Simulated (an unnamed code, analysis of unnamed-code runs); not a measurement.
**C (Fd-3m): BV, q = −1**

How does the lattice of C (Fd-3m) respond to BV at charge −1, and which states lie at the filling edge? The model is a cell of 216 host atoms with 1 site emptied and 1 B put on a site of the host.

Method: plane-wave PAW DFT, LDA; relaxation and single points of a defect supercell at fixed charge in a uniform background, in the unnamed code.

### Step 1. Set-up

The cell holds 215 atoms: 214 C and 1 B. Its edges and angles: a = 10.595 Å, b = 10.595 Å, c = 10.595 Å, α = 90.0°, β = 90.0°, γ = 90.0°. It derives from C (space group Fd-3m). Nearest the centre at fractional (0.375, 0.375, 0.375): B105 at 0.76 Å, C16 at 1.92 Å, C78 at 1.92 Å, C31 at 1.92 Å, C107 at 1.92 Å, C106 at 1.92 Å, C108 at 1.92 Å, C35 at 2.61 Å. The cell carries charge −1.

Known beforehand: the electronic dielectric constant, 5.84, and the static one, 5.84, computed on the host (DFPT, PBEsol, on the LDA cell), and a cell off the functional's own equilibrium shifts the ionic part.

The cell's shortest repeat is 10.6 Å.

The total moment is held at 2 μB.

### Step 2. Relaxation, LDA

Each atom starts 0.05 Å or so off its site in a random direction: a symmetric start keeps its symmetry, and would miss off-centre moves and Jahn–Teller distortions. Forces are taken at the zone centre alone. The cell holds 1 electron more than the neutral one, with a uniform background that keeps it neutral on the whole. The moment is locked at 2 μB to get this spin state; other moments, where tried, are runs of their own.

qm1_M2.relax_smeared/input.yaml reads:

```yaml
crystal:
  lattice:
    - [3.53172937, 0.0, 0.0]
    - [0.0, 3.53172937, 0.0]
    - [0.0, 0.0, 3.53172937]
  atoms:
    - { symbol: C, position: [0.0, 0.0, 0.0] }
    - { symbol: C, position: [0.0, 0.5, 0.5] }
    - { symbol: C, position: [0.5, 0.0, 0.5] }
    - { symbol: C, position: [0.5, 0.5, 0.0] }
    - { symbol: C, position: [0.25, 0.25, 0.25] }
    - { symbol: C, position: [0.25, 0.75, 0.75] }
    - { symbol: C, position: [0.75, 0.25, 0.75] }
    - { symbol: C, position: [0.75, 0.75, 0.25] }
  supercell: [3, 3, 3]
  defects: [{ vacancy: 108 }, { substitution: { at: 104, symbol: B } }]
total_charge: -1
basis:
  ecutwfc: 420
  xc_grid: 2
hamiltonian:
  xc: lda
kpoints:
  mp_grid: { grid: [1, 1, 1] }
magnetization:
  spin_polarized: true
  initial_magnetization: 2
  spin_locking: { lock_magnetization: hard }
scf:
  occupations: { method: fermi_dirac, width: 0.01 }
  max_iter: 60
output:
  forces: true
  charged_corrections:
    epsilon: 5.84
    static_epsilon: 5.84
    defect_position: [0.375, 0.375, 0.375]
relax:
  f_tol: 0.01
  max_steps: 80
  random_displacement: { amplitude: 0.05, seed: 226 }
checkpoint:
  write: "../qm1_M2.relax_smeared.run"
  compress: false
  write_wavefunctions: true
  write_every: 100000
```

Launch:

```console
$ dft run input.yaml --threads 12 --pin off --max-ram 56524MiB --backend cuda --events-out ev --progress --plain --runs-dir out
```

Numbers of over 12 decimals in the logs are rounded to 6 here.

Log:

```text
[... repeated set-up lines and file paths are left out, and long positions are rounded to six places ...]
Engine: dft, aarch64-unknown-linux-gnu
Pseudopotentials: kind: paw
Pseudopotential: C, paw, valence charge 4, recommended cutoff 420 eV (normal), C.paw
Pseudopotential: B, paw, valence charge 3, recommended cutoff 420 eV (normal), B.paw
Functional definition: SPW92
  exchange = slater_x
  correlation = pw_c
[...]
Crystal: 215 atoms, lattice volume = 1189.395 Å³
Basis set: ecut = 420 eV, 23127 PW (Γ), exchange–correlation on 144×144×144 points (8 copies of the dense FFT grid, shifted against one another)
Bands: 646, of which v1, the nominal top of the filled ones, is band 430 counted from 1 (429 counted from 0)
Symmetry: 1 space group operations
k-points: 1
Non-local potential: C, projectors of the file, l = 0: 2, l = 1: 2, l = 2: 1
Non-local potential: B, projectors of the file, l = 0: 2, l = 1: 2, l = 2: 1
PAW form: soft (Blöchl's): semilocal exchange-correlation on the pseudo side does not see the compensation charge
PAW frozen core: C, regenerated for the run's functional, and the local potential with it (the file was generated under x = pbe(κ = 0.804, μ = 0.219515), c = pbe(β = 0.066725))
PAW frozen core: B, regenerated for the run's functional, and the local potential with it (the file was generated under x = pbe(κ = 0.804, μ = 0.219515), c = pbe(β = 0.066725))
PAW one-centre angular grid: C, 110 points (default); XC on 64 Gauss nodes
PAW one-centre angular grid: B, 110 points (default); XC on 64 Gauss nodes
Initial density: superposition of atomic densities (chi_scale 0.1, normalization cell, long waves kept (reshape's long-wave potential 0.12 eV rms))
Starting moments: Σ|m| = 2 μB on 215 of 215 sites
Initial wavefunctions: pseudopotential atomic-orbital guess
[...]
Functional: x = slater, c = lda
SCF iter   1: F=—  HF=-52187.664447 eV  |F-HF|=—  |Δ(HF+E_count)|=         —  Δρ=7.55e-2 (↑7.55e-2 ↓7.52e-2)  dr2=1.94e2  dr2_m=6.34e-1  M=2.000 μB ∫|m|=2.010 μB  β_m=0.30  ethr=3.10e-3  ⟨swp⟩=6.0  Hψ=5790  notcnv=0  defer=70
preconditioner: auto → Resta (q_TF=auto, 2.585 Å⁻¹)  ε∞=4.3  [insulator: Δε(μ)=1.315 eV  Ē_g=17.282 eV  σ=0.010 eV  W_gap=1.00  n_scr=340 (ndim 8)  ℏωp=31.6 eV  f_vac=0.000  D(μ)=0.00/eV (n_scr^D=0)  ε∞_Penn≈4.3]
spin=Collinear: Resta preconditioning applied to the charge; magnetization (m = ρ↑ − ρ↓) channel mixes plain (no charge-response kernel on spin).
SCF iter   2: F=—  HF=-52155.109076 eV  |F-HF|=—  |Δ(HF+E_count)|=    3.26e1  Δρ=5.44e-2 (↑5.44e-2 ↓5.43e-2)  dr2=1.02e2  dr2_m=3.46e-1  M=2.000 μB ∫|m|=2.024 μB  β_m=0.65  ethr=3.10e-3  ⟨swp⟩=3.0  Hψ=2360  notcnv=0  defer=418
[...]
SCF iter   8: F=-52115.491132 eV  HF=-52115.491132 eV  |F-HF|=5.41e-8  |Δ(HF+E_count)|=   7.46e-7  Δρ=2.16e-6 (↑2.16e-6 ↓2.01e-6)  dr2=1.26e-7  dr2_m=8.30e-9  M=2.000 μB ∫|m|=2.178 μB  ethr=2.91e-10  ⟨swp⟩=3.5  Hψ=2633  notcnv=0
SCF 1 converged in 8 iterations: F = -52115.491132 eV  dr2 = 1.26e-7
  greatest PAW one-centre occupation: 0.675 electrons in one spin orbital (limit 2), on the C atom at site 105 (counted from 0), in its partial waves of l = 0
relax step   1: F+E_penalty+E_count = -52115.49113192 eV  Δ(F+E_penalty+E_count) = +0.000e0 eV  max|allowed force component| = 3.943e0 eV/Å  Δτ_max = 0.0000 Å  (8 SCF iters, dr2 threshold 2.50e-6 eV, accepted)
[... the SCF cycles and remarks between the steps are left out from here to the last step ...]
relax step   2: F+E_penalty+E_count = -52125.87950791 eV  Δ(F+E_penalty+E_count) = -1.039e1 eV  max|allowed force component| = 1.930e0 eV/Å  Δτ_max = 0.0770 Å  (5 SCF iters, dr2 threshold 1.00e-4 eV, accepted)
relax step   3: F+E_penalty+E_count = -52128.12748997 eV  Δ(F+E_penalty+E_count) = -2.248e0 eV  max|allowed force component| = 2.986e-1 eV/Å  Δτ_max = 0.0402 Å  (5 SCF iters, dr2 threshold 1.00e-4 eV, accepted)
relax step   4: F+E_penalty+E_count = -52128.13623239 eV  Δ(F+E_penalty+E_count) = -8.742e-3 eV  max|allowed force component| = 9.727e-2 eV/Å  Δτ_max = 0.0375 Å  (5 SCF iters, dr2 threshold 5.57e-6 eV, accepted)
relax step   5: F+E_penalty+E_count = -52128.13818373 eV  Δ(F+E_penalty+E_count) = -1.951e-3 eV  max|allowed force component| = 8.214e-3 eV/Å  Δτ_max = 0.0103 Å  (4 SCF iters, dr2 threshold 5.91e-7 eV, accepted)
[...]
SCF 6 converged in 3 iterations: F = -52128.138184 eV  dr2 = 8.61e-9
relax step   6: F+E_penalty+E_count = -52128.13818382 eV  Δ(F+E_penalty+E_count) = -9.097e-8 eV  max|allowed force component| = 8.050e-3 eV/Å  Δτ_max = 0.0000 Å  (3 SCF iters, accepted)
[...]
SCF converged after 3 iterations
[...]
- { symbol: C, position: [0.916428, 0.083405, 0.583340] }
    - { symbol: C, position: [0.916536, 0.250274, 0.416639] }
    - { symbol: C, position: [0.666428, -0.000197, 0.666525] }
    - { symbol: C, position: [0.666587, 0.166718, 0.833247] }
    - { symbol: C, position: [0.833165, 0.000161, 0.833262] }
    - { symbol: C, position: [0.833151, 0.166719, 0.666684] }
    - { symbol: C, position: [0.749756, 0.083360, 0.749852] }
    - { symbol: C, position: [0.750087, 0.250163, 0.916387] }
    - { symbol: C, position: [0.916619, 0.083601, 0.916715] }
    - { symbol: C, position: [0.916294, 0.250164, 0.750180] }
    - { symbol: C, position: [0.666972, 0.333464, -0.000682] }
    - { symbol: C, position: [0.667355, 0.500173, 0.165454] }
    - { symbol: C, position: [0.833312, 0.333618, 0.166547] }
    - { symbol: C, position: [0.833271, 0.500282, -0.000491] }
    - { symbol: C, position: [0.750313, 0.416909, 0.082608] }
    - { symbol: C, position: [0.749793, 0.583495, 0.249532] }
    - { symbol: C, position: [0.916536, 0.416983, 0.249929] }
    - { symbol: C, position: [0.916428, 0.583685, 0.083057] }
    - { symbol: C, position: [0.666036, 0.333514, 0.333171] }
    - { symbol: C, position: [0.665083, 0.499221, 0.498871] }
    - { symbol: C, position: [0.832917, 0.333453, 0.499783] }
    - { symbol: C, position: [0.832917, 0.500130, 0.333107] }
    - { symbol: C, position: [0.749233, 0.416587, 0.416241] }
    - { symbol: C, position: [0.748822, 0.582901, 0.582554] }
    - { symbol: C, position: [0.916122, 0.416804, 0.583196] }
    - { symbol: C, position: [0.916122, 0.583544, 0.416458] }
    - { symbol: C, position: [0.666394, 0.333165, 0.666491] }
    - { symbol: C, position: [0.666124, 0.500023, 0.832693] }
    - { symbol: C, position: [0.833136, 0.333454, 0.833230] }
    - { symbol: C, position: [0.832598, 0.500023, 0.666220] }
    - { symbol: C, position: [0.749573, 0.416644, 0.749668] }
    - { symbol: C, position: [0.749610, 0.583468, 0.916136] }
    - { symbol: C, position: [0.916471, 0.416937, 0.916564] }
    - { symbol: C, position: [0.916041, 0.583467, 0.749705] }
    - { symbol: C, position: [0.666427, 0.666871, -0.000544] }
    - { symbol: C, position: [0.666586, 0.833596, 0.166373] }
    - { symbol: C, position: [0.833151, 0.667032, 0.166372] }
    - { symbol: C, position: [0.833165, 0.833609, -0.000186] }
    - { symbol: C, position: [0.749755, 0.750200, 0.083014] }
    - { symbol: C, position: [0.750085, 0.916735, 0.249819] }
[...]
- { symbol: C, position: [0.749573, 0.750016, 0.416299] }
    - { symbol: C, position: [0.749610, 0.916483, 0.583123] }
    - { symbol: C, position: [0.916041, 0.750051, 0.583123] }
    - { symbol: C, position: [0.916470, 0.916910, 0.416595] }
    - { symbol: C, position: [0.665881, 0.666326, 0.665979] }
    - { symbol: C, position: [0.666361, 0.833313, 0.832966] }
    - { symbol: C, position: [0.832870, 0.666805, 0.832965] }
    - { symbol: C, position: [0.832870, 0.833313, 0.666459] }
    - { symbol: C, position: [0.749443, 0.749886, 0.749539] }
    - { symbol: C, position: [0.749786, 0.916791, 0.916444] }
    - { symbol: C, position: [0.916347, 0.750231, 0.916444] }
    - { symbol: C, position: [0.916348, 0.916792, 0.749883] }
```

It took 8.8 s on 1 × NVIDIA GB200 with 12 threads of Arm Neoverse V2, shared host; peak memory 2.1 GiB; 27 s of CPU time.

Step by step:

```
step  energy less that of the first step (eV)  largest force component (eV/Å)
   1                                   0.0000                          3.9427
   2                                 -10.3884                          1.9295
   3                                 -12.6364                          0.2986
   4                                 -12.6451                          0.0973
   5                                 -12.6471                          0.0082
   6                                 -12.6471                          0.0080
```

The atoms that moved most (Å, from the sites as typed, ahead of the random displacement, the mean shift of all atoms taken out):

```
atom      dx      dy      dz  length
C106  -0.079   0.039   0.038   0.096
C108   0.038   0.038  -0.079   0.096
C107   0.038  -0.079   0.038   0.096
 C78   0.050   0.004   0.004   0.050
 C31   0.004   0.050   0.004   0.050
 C16   0.004   0.004   0.050   0.050
C110  -0.022  -0.015  -0.022   0.035
C111  -0.022  -0.022  -0.015   0.035
```

The largest force component ends at 0.0080 eV/Å, within the tolerance of 0.01 eV/Å. The energy fell by 12.65 eV, counted from the randomly displaced start.

Neighbours of the ideal centre at the end:

```
atom  distance (Å)
B105         0.734
 C78         1.929
 C16         1.930
 C31         1.933
C107         1.993
C108         1.997
C106         1.998
 C88         2.611
 C86         2.612
C103         2.614
 C39         2.615
C102         2.617
 C40         2.617
 C84         2.625
 C82         2.626
 C99         2.627
```

### Step 3. Single point on the relaxed structure

This run also reports how far each state near the gap is spread, and the spin density at the nuclei.

qm1_M2.point/input.yaml reads:

```yaml
crystal:
  checkpoint: "../qm1_M2.relax_smeared.run"
  host: checkpoint
total_charge: -1
basis:
  ecutwfc: 420
  xc_grid: 2
hamiltonian:
  xc: lda
kpoints:
  mp_grid: { grid: [1, 1, 1] }
magnetization:
  spin_polarized: true
  initial_magnetization: 2
  spin_locking: { lock_magnetization: hard }
scf:
  occupations: { method: fermi_dirac, width: 0.01 }
  max_iter: 60
output:
  forces: true
  eigenvalues: true
  charged_corrections:
    epsilon: 5.84
    static_epsilon: 5.84
    defect_position: [0.375, 0.375, 0.375]
  eigenstates: { localisation: true }
  populations: true
  efg: {}
  band_densities: [{ bands: [v1, v1] }, { bands: [c1, c1] }]
  write_density: true
  write_potential: true
  volumetric_format: npy
  elf: true
checkpoint:
  write: "../qm1_M2.point.run"
  compress: false
  write_wavefunctions: false
  write_every: 100000
```

Log:

```text
Warning: the atoms were moved onto the symmetric positions of the space group found under crystal.symmetry.tolerance 1.0e-5 (fractional; no operation is sought that the atoms, as they stand in a round [...]
Warning: at least one further symmetry operation maps every atom of the structure, as the run holds it, onto an atom to within 2.19e-5 (fractional), and is not used: no operation is sought that the at [...]
[...]
SCF 1 converged in 9 iterations: F = -52128.138184 eV  dr2 = 9.32e-9
[...]
SCF converged after 9 iterations
[...]
spilling = 0.003291 (of n_electrons = 860.000000)
--- Band densities, each state counted as filled ---
[...]
```

The job ended after 8.4 s (1 × NVIDIA GB200 with 12 threads; peak memory 1.8 GiB; 48 s of CPU time).

States next to the filling edge at the first k-point, on the run's own zero (eigenstates.tsv). The participation number counts the atoms that a state is spread over, of 215; bands count from 0.

```
spin  band  energy (eV)  occupation  participation  largest share on  share
down   423       12.351        1.00           55.4               C78   0.08
down   424       12.352        1.00           55.4              B105   0.07
down   425       12.608        1.00           16.6              C106   0.12
down   426       13.387        1.00          198.7              C106   0.02
down   427       13.387        1.00          198.7              C107   0.01
down   428       13.409        1.00          209.6              B105   0.01
down   429       15.928        0.00            5.9              C106   0.38
down   430       15.928        0.00            5.9              C107   0.29
down   431       17.478        0.00            6.1              B105   0.39
down   432       17.703        0.00          191.1              C213   0.01
down   433       17.703        0.00          191.1              C214   0.01
  up   425       12.334        1.00           56.5              B105   0.07
  up   426       13.333        1.00          174.8              C106   0.03
  up   427       13.333        1.00          174.8              C107   0.02
  up   428       13.400        1.00          208.9              B105   0.01
  up   429       15.031        1.00            6.5              C106   0.36
  up   430       15.031        1.00            6.5              C107   0.27
  up   431       17.327        0.00            4.9              B105   0.44
  up   432       17.697        0.00          192.0              C213   0.01
  up   433       17.697        0.00          192.0              C214   0.01
  up   434       17.721        0.00          186.3               C66   0.01
  up   435       17.721        0.00          186.4              C141   0.01
```

Under LDA at the zone centre alone, the highest filled state is spin up, spread over 6 of 215 atoms, and the lowest empty one, 0.90 eV above it, is spin down, spread over 6 of 215 atoms.

The largest moments in the atoms' spheres: C106 0.24, C107 0.24, C108 0.24, C59 0.02, C92 0.02, C44 0.02 μB.

Contact couplings A = (2/3) μ0 ge μB gN μN ρs / (2S h), for each element's most abundant magnetic isotope:

```
atom  isotope  distance from the centre (Å)  contact spin density (e/Å³)  A (MHz)
C107      13C                          1.99                         1.15     95.8
C108      13C                          2.00                         1.15     95.8
C106      13C                          2.00                         1.15     95.8
 C44      13C                          4.04                        0.146     12.2
 C59      13C                          4.04                        0.146     12.2
 C92      13C                          4.03                        0.146     12.1
C122      13C                          4.04                        0.146     12.1
C153      13C                          4.03                        0.146     12.1
C169      13C                          4.04                        0.146     12.1
C184      13C                          4.39                        0.137     11.4
```

From the caveats of place-levels on the LDA run of this state at the zone centre alone, each cut to its opening words:

- charge −1 (2 μB): its only k-point is the zone centre, where a defect's energies can be off by tenths of an eV or more
- charge −1 (2 μB): it set out from the moments of a save, which an earlier run chose

### Step 4. Results

- charge: −1
- total moment: 2.00 μB, locked in the input
- energy gained in the first finished relaxation of this state as set up: 12.65 eV, from the randomly displaced start
- largest displacement from the ideal sites: 0.10 Å
- atoms nearest to the centre: B 0.73, C 1.93, C 1.93, C 1.93, C 1.99, C 2.00, C 2.00 Å
- correction by place-levels, image charge and alignment (LDA): 0.41 eV
- highest filled state at the first k-point: spin up, spread over 6 of 215 atoms
- lowest empty state at the first k-point: 0.90 eV above it, spin down, spread over 6 of 215 atoms
- largest contact hyperfine coupling: 96 MHz (13C, C107)

**Reading.** At charge −1 the cell relaxes by 12.65 eV from its start (a figure that depends in part on that start) in its first finished relaxation; after the last one (LDA) atoms stand up to 0.10 Å from the ideal sites; at the first k-point the highest filled state is spread over 6 of 215 atoms and the lowest empty one lies 0.90 eV above it. place-levels (LDA) holds charge −1 at 2 μB, and puts (0/−1) at 1.68 eV above the valence top, with a gap of 4.17 eV. The energy fell by 12.647 eV from the randomly displaced start; against the sites as typed, C106 ends farthest off, by 0.10 Å, once the mean shift is taken out. Against a neutral run at the same places, place-levels reads the difference in charge as narrow (1.80 Å where it is widest against the cell, wide from 1.84 Å); the carrier so read can be that of either run. Limits: LDA makes the gap too small and tends to spread out bound carriers.

[Logs are printed without paths, hosts, clocks, repeated set-up lines and the standing remarks that a program may print on its own settings, such as how far it seeks lower states.]

[Hosts, paths, dates, database ids (printed as entryN), source tags and the programs' standing remarks are cut or masked in the printed files.]

[A defect's name tells the site on which it was built; relaxed atoms can leave that site.]

[For some hosts the program warned that the k-mesh of the response run may be too coarse for force constants and the static dielectric constant; such warnings are not shown here.]
